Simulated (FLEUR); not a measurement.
# MnPt: a ladder in the smearing, part 4 of 4

Two starts of MnPt are run at each rung of the smearing. Which rung is enough?

FLEUR MaX-R8.1; PBE; all-electron FLAPW, Dirac cores, scalar-relativistic bands.

So far, largest spin moment in the muffin-tin sphere (μB): step 2 (rung 1 (width 0.5 eV), start ferro +) 2.80; step 8 (rung 4 (width 0.05 eV), start ferro +) 3.82; step 9 (rung 4 (width 0.05 eV), start antiferro q=(1/2,1/2,0) +-) 3.77; step 10 (rung 5 (width 0.02 eV), start ferro +) 3.83; step 11 (rung 5 (width 0.02 eV), start antiferro q=(1/2,1/2,0) +-) 3.77.

### Step 12. An attempt with other settings

A slip in the input shows what the program catches and what it lets pass.

Input file inp.xml:

```
<?xml version="1.0" encoding="UTF-8" standalone="no"?>
<fleurInput fleurInputVersion="0.39">
   <comment>
      MnPt
   </comment>
   <calculationSetup>
      <cutoffs Kmax="3.6" Gmax="10.8" GmaxXC="10.8" numbands="0"/>
      <scfLoop itmax="100" minDistance="0.00002" maxIterBroyd="15" imix="Anderson" alpha="0.05" precondParam="0.0" spinf="2.0" sdNocoIR="T"/>
      <coreElectrons ctail="T" frcor="F" kcrel="0" coretail_lmax="0"/>
      <xcFunctional name="pbe" relativisticCorrections="F"/>
      <magnetism jspins="2"/>
      <soc l_soc="F" theta="0.0" phi="0.0" spav="F"/>
      <expertModes spex="0" secvar="F"/>
      <geometryOptimization l_f="F" forcealpha="1.0" forcemix="BFGS" epsdisp="0.00001" epsforce="0.00001"/>
      <ldaU l_linMix="F" mixParam="0.05" spinf="1.0"/>
   </calculationSetup>
   <cell>
      <bzIntegration valenceElectrons="31.0" mode="hist" fermiSmearingEnergy="0.00293995">
         <kPointListSelection listName="default-1"/>
         <xi:include xmlns:xi="http://www.w3.org/2001/XInclude" href="kpts.xml"> </xi:include>
      </bzIntegration>
      <xi:include xmlns:xi="http://www.w3.org/2001/XInclude" href="sym.xml"> </xi:include>
      <bulkLattice scale="1.0">
         <bravaisMatrix>
            <row-1>    5.3479249326179996     0.0000000000000000     0.0000000000000000</row-1>
            <row-2>    0.0000000000000000     5.3479249326179996     0.0000000000000000</row-2>
            <row-3>    0.0000000000000000     0.0000000000000000     6.9163976160359999</row-3>
         </bravaisMatrix>
      </bulkLattice>
   </cell>
   <atomSpecies>
      <species name="Manganese 3.500" element="Mn" atomicNumber="25">
         <mtSphere radius="1.00" gridPoints="827" logIncrement="0.015"/>
         <atomicCutoffs lmax="10" lnonsphr="8"/>
         <electronConfig flipSpins="F">
            <coreConfig>(1s1/2) (2s1/2) (2p1/2) (2p3/2)</coreConfig>
            <valenceConfig>(3s1/2) (3p1/2) (3p3/2) (4s1/2) (3d3/2) (3d5/2)</valenceConfig>
            <stateOccupation state="(3d3/2)" spinUp="1.25" spinDown="0.75"/>
            <stateOccupation state="(3d5/2)" spinUp="3.0" spinDown="0.0"/>
         </electronConfig>
         <energyParameters s="4" p="4" d="3" f="4"/>
         <lo type="SCLO" l="0" n="3" eDeriv="0"/>
         <lo type="SCLO" l="1" n="3" eDeriv="0"/>
      </species>
      <species name="Platinum (Pt)" element="Pt" atomicNumber="78">
         <mtSphere radius="1.00" gridPoints="827" logIncrement="0.016"/>
         <atomicCutoffs lmax="10" lnonsphr="8"/>
         <electronConfig flipSpins="F">
            <coreConfig>(1s1/2) (2s1/2) (2p1/2) (2p3/2) (3s1/2) (3p1/2) (3p3/2) (4s1/2) (3d3/2) (3d5/2) (4p1/2) (4p3/2) (5s1/2) (4d3/2) (4d5/2) (4f5/2) (4f7/2)</coreConfig>
            <valenceConfig>(5p1/2) (5p3/2) (6s1/2) (5d3/2) (5d5/2)</valenceConfig>
            <stateOccupation state="(6s1/2)" spinUp="0.500000" spinDown="0.500000"/>
            <stateOccupation state="(5d3/2)" spinUp="1.800000" spinDown="1.800000"/>
            <stateOccupation state="(5d5/2)" spinUp="2.700000" spinDown="2.700000"/>
         </electronConfig>
         <energyParameters s="6" p="6" d="5" f="5"/>
         <lo type="SCLO" l="1" n="5" eDeriv="0"/>
      </species>
   </atomSpecies>
   <atomGroups>
      <atomGroup species="Manganese 3.500">
         <relPos label="                   1">.0000000000 .0000000000 .0000000000</relPos>
         <force calculate="T" relaxXYZ="TTT"/>
      </atomGroup>
      <atomGroup species="Platinum (Pt)">
         <relPos label="                   2">1.000/2.000 1.000/2.000 1.000/2.000</relPos>
         <force calculate="T" relaxXYZ="TTT"/>
      </atomGroup>
   </atomGroups>
   <output dos="F" band="F" slice="F">
      <bandDOS minEnergy="-.5*Htr" maxEnergy="0.5*Htr" sigma="0.015" storeEVData="T"/>
      <plotting iplot="0" polar="F">
         <plot TwoD="T" vec1="  1.0  0.0  0.0" vec2="  0.0  1.0  0.0" vec3="  0.0  0.0  1.0" zero="  0.0  0.0  0.0" file="plot"/>
      </plotting>
      <moessbauerParams electricFieldGradient="F" isomerShift="F" coreHyperfine="F" valenceHyperfine="F"/>
   </output>
</fleurInput>
```

Input file crystal.txt:

```
MnPt
&input film=F cartesian=F /
2.83000000000  0.00000000000  0.00000000000
0.00000000000  2.83000000000  0.00000000000
0.00000000000  0.00000000000  3.66000000000
1.8897261246
1.0 1.0 1.0

2
25 0.00000000000  0.00000000000  0.00000000000 : 3.500
78 0.50000000000  0.50000000000  0.50000000000

&kpt div1=10 div2=10 div3=10 gamma=T /
```

Command:

```sh
$ OMP_NUM_THREADS=1 inpgen -f crystal.txt > inpgen.log  # inp.xml is then edited as shown
$ OMP_NUM_THREADS=1 mpirun -n 2 fleur_MPI > fleur.log
```

Output:

```text
[banner, memory and clock lines left out]
Welcome to FLEUR        (www.flapw.de)
      MaX-Release 8.1          (www.max-centre.eu)

 ========== k-point set info ==========
 Selected k-point list: default-1
 k-point list type: mesh
 10 x 10 x 10
 Number of k points: 126

 [... set-up left out ...]
 Iteration:     1   Distance:     182.14545014 me/bohr^3
 Iteration:     2   Distance:     175.62144315 me/bohr^3
 Iteration:     3   Distance:     668.31429053 me/bohr^3
 Iteration:     4   Distance:     648.86500185 me/bohr^3
 Iteration:     5   Distance:     668.62378247 me/bohr^3
 Iteration:     6   Distance:     667.93197789 me/bohr^3
 Iteration:     7   Distance:     214.07332088 me/bohr^3
 Iteration:     8   Distance:     214.55915062 me/bohr^3
[... lines left out ...]
[... 80 iterations left out ...]
[... lines left out ...]
 Iteration:    95   Distance:     110.95553785 me/bohr^3
 Iteration:    96   Distance:     107.64082961 me/bohr^3
 Iteration:    97   Distance:     135.90628674 me/bohr^3
 Iteration:    98   Distance:     142.91032721 me/bohr^3
 Iteration:    99   Distance:     102.02163945 me/bohr^3
 Iteration:   100   Distance:     107.83658756 me/bohr^3

 ********************************************************************
 Run finished successfully
 Stop message:
   all done
 ********************************************************************

--- out.xml (last complete iteration) ---
<iteration numberForCurrentRun="  100" overallNumber="  100">
         [... left out ...]
         <bandgap value="0.0003842459" units="eV"/>
         <sumValenceSingleParticleEnergies value="-21.7352186936" units="Htr"/>
         <FermiEnergy value="0.8009135277" units="Htr"/>
         [... left out ...]
         <magneticMomentsInMTSpheres units="muBohr">
            <globalMagMoment atomType="1" vec="0.00000   0.00000   0.06934"/>
            <globalMagMoment atomType="2" vec="0.00000   0.00000  -0.00713"/>
         </magneticMomentsInMTSpheres>
         [... left out ...]
         <totalEnergy value="   -19602.6479108557" units="Htr">
            <sumOfEigenvalues value="   -11989.9416896181">
               <coreElectrons value="-11968.2064709245"/>
               <valenceElectrons value="-21.7352186936"/>
            </sumOfEigenvalues>
         [... left out ...]
            <freeEnergy value="-19602.6497916477"/>
            <extrapolationTo0K value="-19602.6488512517"/>
         </totalEnergy>
         <densityConvergence units="me/bohr^3">
            <chargeDensity spin="1" distance="53.8728421583"/>
            <chargeDensity spin="2" distance="53.9651325670"/>
            <overallChargeDensity distance="107.8365875601"/>
            <spinDensity distance="0.5547015140"/>
         </densityConvergence>
      </iteration>
```

The job ended after 3.7 min (2 MPI ranks of Arm Neoverse V2, shared host; peak memory 0.18 GiB).

The run stopped without converging, so none of its numbers is a property of the system.

The fault in the input: spheres far too small.

After 100 cycles the density distance stands at 108 me/bohr³, above the threshold of 2e-05.

Small spheres leave the sharp parts of the states to plane waves, which this Kmax can't hold, and cores leak out.

### Step 13. The rungs together

Ladder, by row:

```csv
rung,smearing (eV),state from the first start,state from the second start,second less first (meV a seeded atom),"moment, first (μB)","moment, second (μB)","CPU time (s), all starts"
1,0.5,ferromagnetic,antiferromagnetic,-119.3,2.802,3.065,660.2
2,0.25,ferromagnetic,antiferromagnetic,-259.3,3.6,3.676,620.6
3,0.12,ferromagnetic,antiferromagnetic,-320.7,3.777,3.77,576.6
4,0.05,ferromagnetic,antiferromagnetic,-336.6,3.825,3.775,545.4
5,0.02,ferromagnetic,antiferromagnetic,-339.1,3.834,3.774,538.2
```

### Step 14. Results

```
range of the moment in the table, second start                                   : 3.07 to 3.77 μB
range of CPU time                                                                : 9 min to 11 min
range of the energy difference                                                   : -339 to -119 meV a seeded atom
first rung from which all stay within 17 meV of the last, moments within 0.06 μB : 4
```

From rung 4 on the result stays within 2.5 meV of the last rung, inside the margin of 17 meV (5 % of the last value, 2 meV at least; moments within 0.06 μB), at 101 % of the last rung's cost. The second start ends lower on every rung, so the sign of the difference is steady; whether functional and cell give the true order is another matter. The mesh stays the same, and a narrow smearing needs a finer one, so the last rung is no sure reference. Differences are of free energies, so a wide smearing enters them.

[Logs and program files are shortened in this print: banners, set-up blocks, solver, clock and traceback lines can be left out without a mark of their own.]

[Logs are printed without paths, hosts, clocks, repeated set-up lines and the standing remarks that a program may print on its own settings, such as how far it seeks lower states.]

[Hosts, paths, dates, database ids (printed as entryN), source tags and the programs' standing remarks are cut or masked in the printed files.]

[Where a cell is said to come from a database of computed structures, the database is the Materials Project.]
